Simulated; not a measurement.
# K2MoO4 (C2/m): H_i (bond centre, by O), q = −1, part 2 of 2

How does the lattice of K2MoO4 (C2/m) respond to H_i (bond centre, by O) at charge −1, and which states lie at the filling edge? The model is a cell of 56 host atoms with 1 H put in.

Plane-wave PAW DFT, PBEsol; relaxation and single points of a defect supercell at fixed charge in a uniform background.

So far: The structure; Geometry, PBEsol.

### 2. Geometry, PBEsol (continued)

Level of this step: plane-wave PAW DFT, PBEsol; relaxation of all atoms of a defect supercell at fixed charge in a uniform background.

Relaxation path (22 of 32):

| step | energy less that of the first step (eV) | largest force component (eV/Å) |
| --- | --- | --- |
| 1 | 0.0000 | 54.5694 |
| 2 | -12.8345 | 15.3791 |
| 4 | -18.2695 | 2.0956 |
| 5 | -18.5763 | 1.9717 |
| 7 | -18.8363 | 1.7493 |
| 8 | -18.9722 | 1.3499 |
| 10 | -19.2567 | 1.7972 |
| 11 | -19.3975 | 1.4813 |
| 13 | -19.4946 | 0.1907 |
| 14 | -19.5473 | 0.1845 |
| 16 | -19.5798 | 0.6933 |
| 17 | -19.5624 | 0.8023 |
| 19 | -19.6628 | 0.4454 |
| 20 | -19.6550 | 0.7696 |
| 22 | -19.7920 | 0.4016 |
| 23 | -19.8327 | 0.6260 |
| 25 | -19.8772 | 0.1239 |
| 26 | -19.8813 | 0.0537 |
| 28 | -19.8845 | 0.0443 |
| 29 | -19.8854 | 0.0333 |
| 31 | -19.8863 | 0.0196 |
| 32 | -19.8863 | 0.0196 |

Relaxation steps 17, 20 were tried and not accepted.

The atoms that moved most (Å, from the sites as typed, ahead of the random displacement, the mean shift of all atoms taken out):

| atom | dx | dy | dz | length |
| --- | --- | --- | --- | --- |
| H57 | -1.194 | -0.601 | -1.039 | 1.693 |
| O29 | -0.269 | 0.080 | -0.214 | 0.353 |
| O43 | 0.037 | -0.302 | 0.071 | 0.312 |
| O46 | -0.010 | 0.278 | -0.077 | 0.288 |
| O25 | 0.244 | 0.010 | -0.081 | 0.257 |
| O55 | 0.062 | 0.206 | 0.121 | 0.247 |
| K1 | 0.067 | -0.218 | -0.081 | 0.242 |
| O49 | -0.004 | -0.145 | 0.109 | 0.181 |

The largest force component ends at 0.0196 eV/Å, within the tolerance of 0.02 eV/Å. The energy fell by 19.89 eV, counted from the randomly displaced start.

Neighbours of H57 at the end:

| atom | distance (Å) |
| --- | --- |
| O29 | 1.013 |
| O25 | 1.635 |
| Mo23 | 2.478 |
| K1 | 2.567 |
| K5 | 2.629 |
| Mo18 | 2.675 |
| O43 | 2.752 |
| O46 | 2.969 |

### 3. Levels and charges at this geometry

The relaxed structure is kept and the sampling changed to a 2×2×2 shifted mesh. This run also reports how far each state near the gap is spread, and the spin density at the nuclei.

The sampling is now a 2×2×2 shifted mesh.

qm1_M2.point/input.yaml

```yaml
crystal:
  checkpoint: "../qm1_M2.relax.run"
  host: checkpoint
total_charge: -1
basis:
  ecutwfc: 420
  xc_grid: 2
hamiltonian:
  xc: pbesol
kpoints:
  mp_grid: { grid: [2, 2, 2], shift: [0.5, 0.5, 0.5] }
magnetization:
  spin_polarized: true
  initial_magnetization: 2
  spin_locking: { lock_magnetization: hard }
scf:
  occupations: { method: fermi_dirac, width: 0.01 }
  max_iter: 60
output:
  forces: true
  eigenvalues: true
  charged_corrections:
    epsilon: [2.71, 2.75, 2.72]
    static_epsilon: [[6.43, 0.0, -0.24], [0.0, 13.84, 0.0], [-0.24, 0.0, 5.46]]
    defect_position: [0.436133, 0.714567, 0.4445]
  eigenstates: { localisation: true }
  populations: true
  efg: {}
checkpoint:
  read: "../qm1_M2.relax.run"
  write: "../qm1_M2.point.run"
  compress: false
  write_wavefunctions: false
  write_every: 100000
```

Command:

```bash
> dft run input.yaml --threads 4 --pin off --max-ram 7536MiB --backend cpu --events-out ev --progress --plain --runs-dir out
```

Numbers of over 12 decimals in the logs are rounded to 6 here.

Output:

```text
[...]
crystal.checkpoint: the structure is that of <dir>, a `relax` run, at its step 32: its result, under pbesol at a charge of -1 e; 57 atoms read, 0 with a starting moment; crystal.structure_sha256 for this input is
Mo: output.efg is read without spin–orbit coupling, which moves field gradients at and beside such atoms by some per cent and up to a factor of two; PAW files take it under magnetization.noncollinear and magnetization.spin_orbit
[...]
Crystal: 57 atoms, lattice volume = 1005.578 Å³
Basis set: ecut = 420 eV, 19613 PW (Γ), exchange–correlation on 144×160×192 points (8 copies of the dense FFT grid, shifted against one another)
Bands: 283, of which v1, the nominal top of the filled ones, is band 225 counted from 1 (224 counted from 0)
Symmetry: 1 space group operations
[...]
k-points: 4 of 8 (time reversal used)
[...]
Starting moments: Σ|m| = 2 μB on 57 of 57 sites; this step starts from the density that it was given
[...]
SCF iter  14: F=-81427.564385 eV  HF=-81427.564385 eV  |F-HF|=2.60e-9  |Δ(HF+E_count)|=  1.16e-10  Δρ=4.28e-7 (↑4.28e-7 ↓1.42e-7)  dr2=4.27e-9  dr2_m=4.58e-10  M=2.000 μB ∫|m|=2.086 μB  ethr=4.84e-12  ⟨swp⟩=2.0  Hψ=3950  notcnv=0
SCF 1 converged in 14 iterations: F = -81427.564385 eV  dr2 = 4.27e-9
[...]
SCF converged after 14 iterations
Stability checked in part: among states of this total moment the steps that led to this state did not find it unstable. No probe was made; neither looks for a lower state of another moment (fixed_total_moment; see scf.lower_state_search)
Magnetization: 2.0000 μB (226.0000 up, 224.0000 down)
Absolute magnetization: 2.0947 μB (∫|ρ↑−ρ↓|, with the PAW one-centre terms)
[...]
Per-site moments (μB) at R_I (Å): [(0.000951794, 1.059035), (0.000782017, 1.102434), (0.00129168, 1.071021), [... 54 left out ...]
Free energy (F): -81427.564385 eV
[...]
Internal energy: -81427.563547 eV  (E = F + TS)
E sigma→0 (E₀):  -81427.563966 eV
Entropy (-TS):   -0.000839 eV (-0.015 meV/atom)
Fermi energy:    7.948756 (↑ 7.954408, ↓ 5.866126) eV
[...]
--- Forces (eV/Å), atoms counted from 1 ---
  atom   1  K     -0.00405077     0.00442753    -0.00001367
  atom   2  K     -0.00032686     0.00115412    -0.00115562
  [... 2 atoms left out ...]
  atom   5  K     -0.00611448    -0.00195983    -0.00374892
  [... 3 atoms left out ...]
  atom   9  K      0.00255608     0.00309507     0.00205351
  [... 4 atoms left out ...]
  atom  14  K     -0.00555847    -0.00303180     0.00259330
  [... 8 atoms left out ...]
  atom  23  Mo     0.04395793     0.00886707    -0.01555341
  [... 1 atom left out ...]
  atom  25  O      0.00739074    -0.01363082     0.00825381
  [... 3 atoms left out ...]
  atom  29  O     -0.02043705     0.00676437    -0.00321882
  [... 6 atoms left out ...]
  atom  36  O     -0.00485892     0.00343366    -0.00517812
  [... 6 atoms left out ...]
  atom  43  O     -0.04786979    -0.00567918     0.01789603
  [... 11 atoms left out ...]
  atom  55  O      0.01361245    -0.00425424     0.00767079
  [... 1 atom left out ...]
  atom  57  H      0.01178241    -0.01030742     0.00010163
  max |Σ_I F_I| component: 1.31e-5 eV/Å
--- PAW observables at the nuclei: V_zz in 10²¹ V/m², potentials from the cell's mean, atoms counted from 1 ---
  [... 8 lines on atoms farther from the defect left out ...]
  atom   5  K  V_zz =    -1.643038   η = 0.3186   by run symmetry: allowed
            electrostatic potential = -2065.186012 V   contact ρ = 34665.393418 e/Å³   contact ρ_s (e/Å³): all electrons +0.213226, valence +0.211482
  [... 6 lines on atoms farther from the defect left out ...]
  atom   9  K  V_zz =    +1.814683   η = 0.9538   by run symmetry: allowed
[...]
atom  14  K  V_zz =    +1.554315   η = 0.9292   by run symmetry: allowed
[...]
atom  23  Mo V_zz =    +8.364365   η = 0.8631   by run symmetry: allowed
[...]
atom  25  O  V_zz =    +1.456138   η = 0.8236   by run symmetry: allowed
[...]
atom  29  O  V_zz =    +8.482969   η = 0.6041   by run symmetry: allowed
[...]
atom  36  O  V_zz =    -2.244539   η = 0.7416   by run symmetry: allowed
[...]
atom  43  O  V_zz =    +1.836493   η = 0.7458   by run symmetry: allowed
[...]
atom  55  O  V_zz =    +1.749569   η = 0.5804   by run symmetry: allowed
[...]
atom  57  H  V_zz =    +2.648677   η = 0.0627   by run symmetry: allowed
[...]
--- Charged-cell corrections in eV (Makov–Payne, q = -1.000 e, ε = [2.710, 2.750, 2.720] of the electrons, [[6.430, 0.000, -0.240], [0.000, 13.840, 0.000], [-0.240, 0.000, 5.460]] with the ions) ---
[...]
F Makov-Payne    = n/a  (the rows are of the electrons' constant alone; dft place-levels tells what screens the charge)
[...]
--- Band table (eV; the first three rows and the last of 8) ---
[...]
[... further k-points left out ...]
--- Löwdin populations: 57 sites ---
  site symbol       q [e]    m [muB]
     0      K      8.1911     0.0034
     1      K      8.1969     0.0033
  [... 2 atoms left out ...]
     4      K      8.1998     0.0099
  [... 3 atoms left out ...]
     8      K      8.1970     0.0072
  [... 4 atoms left out ...]
    13      K      8.2037     0.0113
  [... 8 atoms left out ...]
    22     Mo     12.7031     0.8532
  [... 1 atom left out ...]
    24      O      6.7400     0.0147
  [... 3 atoms left out ...]
    28      O      6.7823     0.0207
  [... 6 atoms left out ...]
    35      O      6.7591     0.0579
  [... 6 atoms left out ...]
    42      O      6.7772     0.0830
  [... 11 atoms left out ...]
    54      O      6.7610     0.0543
  [... 1 atom left out ...]
    56      H      0.6738     0.0124
  spilling = 0.006162 (of n_electrons = 450.000000)
```

The job ended after 4.2 min (4 threads of Arm Neoverse V1, shared host; peak memory 5.6 GiB).

Under PBEsol at a 2×2×2 shifted mesh the largest force component on this structure is 0.05 eV/Å.

From eigenstates.tsv, first k-point; energies on the run's zero. The participation number counts the atoms that a state is spread over, of 57; bands count from 0.

| spin | band | energy (eV) | occupation | participation | largest share on | share |
| --- | --- | --- | --- | --- | --- | --- |
| down | 218 | 3.373 | 1.00 | 24.7 | O56 | 0.07 |
| down | 219 | 3.401 | 1.00 | 16.3 | O40 | 0.11 |
| down | 220 | 3.425 | 1.00 | 21.6 | O30 | 0.08 |
| down | 221 | 3.564 | 1.00 | 6.7 | O43 | 0.26 |
| down | 222 | 3.673 | 1.00 | 5.3 | O43 | 0.29 |
| down | 223 | 3.718 | 1.00 | 3.7 | O36 | 0.38 |
| down | 224 | 8.007 | 0.00 | 21.2 | Mo20 | 0.10 |
| down | 225 | 8.075 | 0.00 | 11.1 | Mo23 | 0.25 |
| down | 226 | 8.134 | 0.00 | 15.6 | Mo24 | 0.14 |
| down | 227 | 8.140 | 0.00 | 18.8 | Mo20 | 0.12 |
| down | 228 | 8.154 | 0.00 | 13.6 | Mo21 | 0.16 |
| up | 220 | 3.417 | 1.00 | 22.2 | O37 | 0.08 |
| up | 221 | 3.521 | 1.00 | 7.8 | O43 | 0.26 |
| up | 222 | 3.571 | 1.00 | 5.7 | O43 | 0.31 |
| up | 223 | 3.673 | 1.00 | 3.9 | O36 | 0.33 |
| up | 224 | 7.233 | 1.00 | 3.4 | Mo23 | 0.51 |
| up | 225 | 7.877 | 1.00 | 19.5 | Mo18 | 0.13 |
| up | 226 | 8.024 | 0.00 | 15.2 | Mo18 | 0.14 |
| up | 227 | 8.048 | 0.00 | 20.1 | Mo23 | 0.14 |
| up | 228 | 8.071 | 0.00 | 16.3 | Mo21 | 0.12 |
| up | 229 | 8.101 | 0.00 | 14.6 | Mo17 | 0.19 |
| up | 230 | 8.106 | 0.00 | 17.7 | Mo21 | 0.14 |

Under PBEsol at the first k-point of a 2×2×2 shifted mesh, the highest filled state is spin up, spread over 19 of 57 atoms, and the lowest empty one, 0.13 eV above it, is spin down, spread over 21 of 57 atoms.

Valence electrons by atom (Löwdin), nearest atoms first, with the excess over far atoms of the same element, which can also hold differences between inequivalent host sites (the log counts sites from 0):

| atom | distance from the centre (Å) | electrons | excess |
| --- | --- | --- | --- |
| O29 | 1.00 | 6.782 | 0.062 |
| Mo23 | 1.01 | 12.703 | 0.218 |
| H57 | 1.69 | 0.674 | - |
| O43 | 2.17 | 6.777 | 0.057 |
| O36 | 2.27 | 6.759 | 0.039 |
| O55 | 2.41 | 6.761 | 0.041 |
| K9 | 3.03 | 8.197 | 0.001 |
| K14 | 3.06 | 8.204 | 0.007 |

The largest moments in the atoms' spheres: Mo23 0.38, Mo18 0.11, O43 0.06, Mo19 0.05, O36 0.04, Mo21 0.04 μB.

Contact couplings A = (2/3) μ0 ge μB gN μN ρs / (2S h), for each element's most abundant magnetic isotope:

| atom | isotope | distance from the centre (Å) | contact spin density (e/Å³) | A (MHz) |
| --- | --- | --- | --- | --- |
| Mo23 | 95Mo | 1.01 | 3.74 | -81.1 |
| O29 | 17O | 1.00 | 0.721 | -32.4 |
| H57 | 1H | 1.69 | 0.0667 | 22.1 |
| Mo18 | 95Mo | 3.95 | -0.340 | 7.4 |
| O43 | 17O | 2.17 | 0.114 | -5.1 |
| O25 | 17O | 3.24 | 0.0847 | -3.8 |
| K14 | 39K | 3.06 | 0.231 | 3.6 |
| Mo19 | 95Mo | 6.54 | -0.154 | 3.3 |
| K5 | 39K | 3.22 | 0.213 | 3.3 |
| O36 | 17O | 2.27 | 0.0608 | -2.7 |

From the caveats of place-levels on the PBEsol run of this state at a 2×2×2 shifted mesh, each cut to its opening words:

- charge −1 (2 μB): it parts from the run at its places by a charge that spreads by about 2.9 Å along one vector (1.3 Å or more is wide), by its potential at epsilon [2.71, 2.75, [...]
- charge −1 (2 μB): a band-filling correction moves a carrier to the host's band edge, which changes its energy by -0.098 eV
- charge −1 (2 μB): its alignment with the host at atomic sites is doubtful: the mean over the far sites moves by -0.0646 eV from their farther parts to their nearer, more than [...]
- charge −1 (2 μB): its displacements don't fall off away from the defect: farther atoms stand 0.072 Å off the host's places

### 4. Results

| Item | Value |
| --- | --- |
| charge | −1 |
| total moment | 2.00 μB, locked in the input |
| energy gained in the first finished relaxation of this state as set up | 19.89 eV, from the start as set up |
| largest displacement from the places given at the start | 1.69 Å |
| neighbours of H57 | O 1.01, O 1.64, Mo 2.48, K 2.57, K 2.63, Mo 2.67 Å |
| highest filled state at the first k-point | spin up, spread over 19 of 57 atoms |
| lowest empty state at the first k-point | 0.13 eV above it, spin down, spread over 21 of 57 atoms |

**Reading.** At charge −1 the cell relaxes by 19.89 eV from its start (a figure that depends in part on that start) in its first finished relaxation; after the last one (PBEsol) atoms stand up to 1.69 Å from the places given at the start; at the first k-point the highest filled state is spread over 19 of 57 atoms and the lowest empty one lies 0.13 eV above it. place-levels (PBEsol) holds charge −1 at 2 μB (lowest) and 0 μB (0.38 eV over the lowest), and puts (0/−1) at 4.33 eV (with band filling) above the valence top, with a gap of 4.33 eV. The energy fell by 19.886 eV from the randomly displaced start; against the sites as typed, H57 ends farthest off, by 1.69 Å, once the mean shift is taken out. H57 ends 1.69 Å from where it was put, so the defect's name tells the start alone. Against a neutral run at the same places, place-levels reads the difference in charge as wide (2.88 Å where it is widest against the cell, wide from 1.32 Å); the carrier so read can be that of either run. Under PBEsol at a 2×2×2 shifted mesh, the place-levels run that reads this state adds a band-filling term of -0.10 eV, which it does where it finds carriers beyond a band edge of the host. Keep in mind: PBEsol makes the gap too small and tends to spread out bound carriers.

[Logs are printed without paths, hosts, clocks, repeated set-up lines and the standing remarks that a program may print on its own settings, such as how far it seeks lower states.]

[Hosts, paths, dates, database ids (printed as entryN), source tags and the programs' standing remarks are cut or masked in the printed files.]

[A defect's name tells the site on which it was built; relaxed atoms can leave that site.]

[For some hosts the program warned that the k-mesh of the response run may be too coarse for force constants and the static dielectric constant; such warnings are not shown here.]
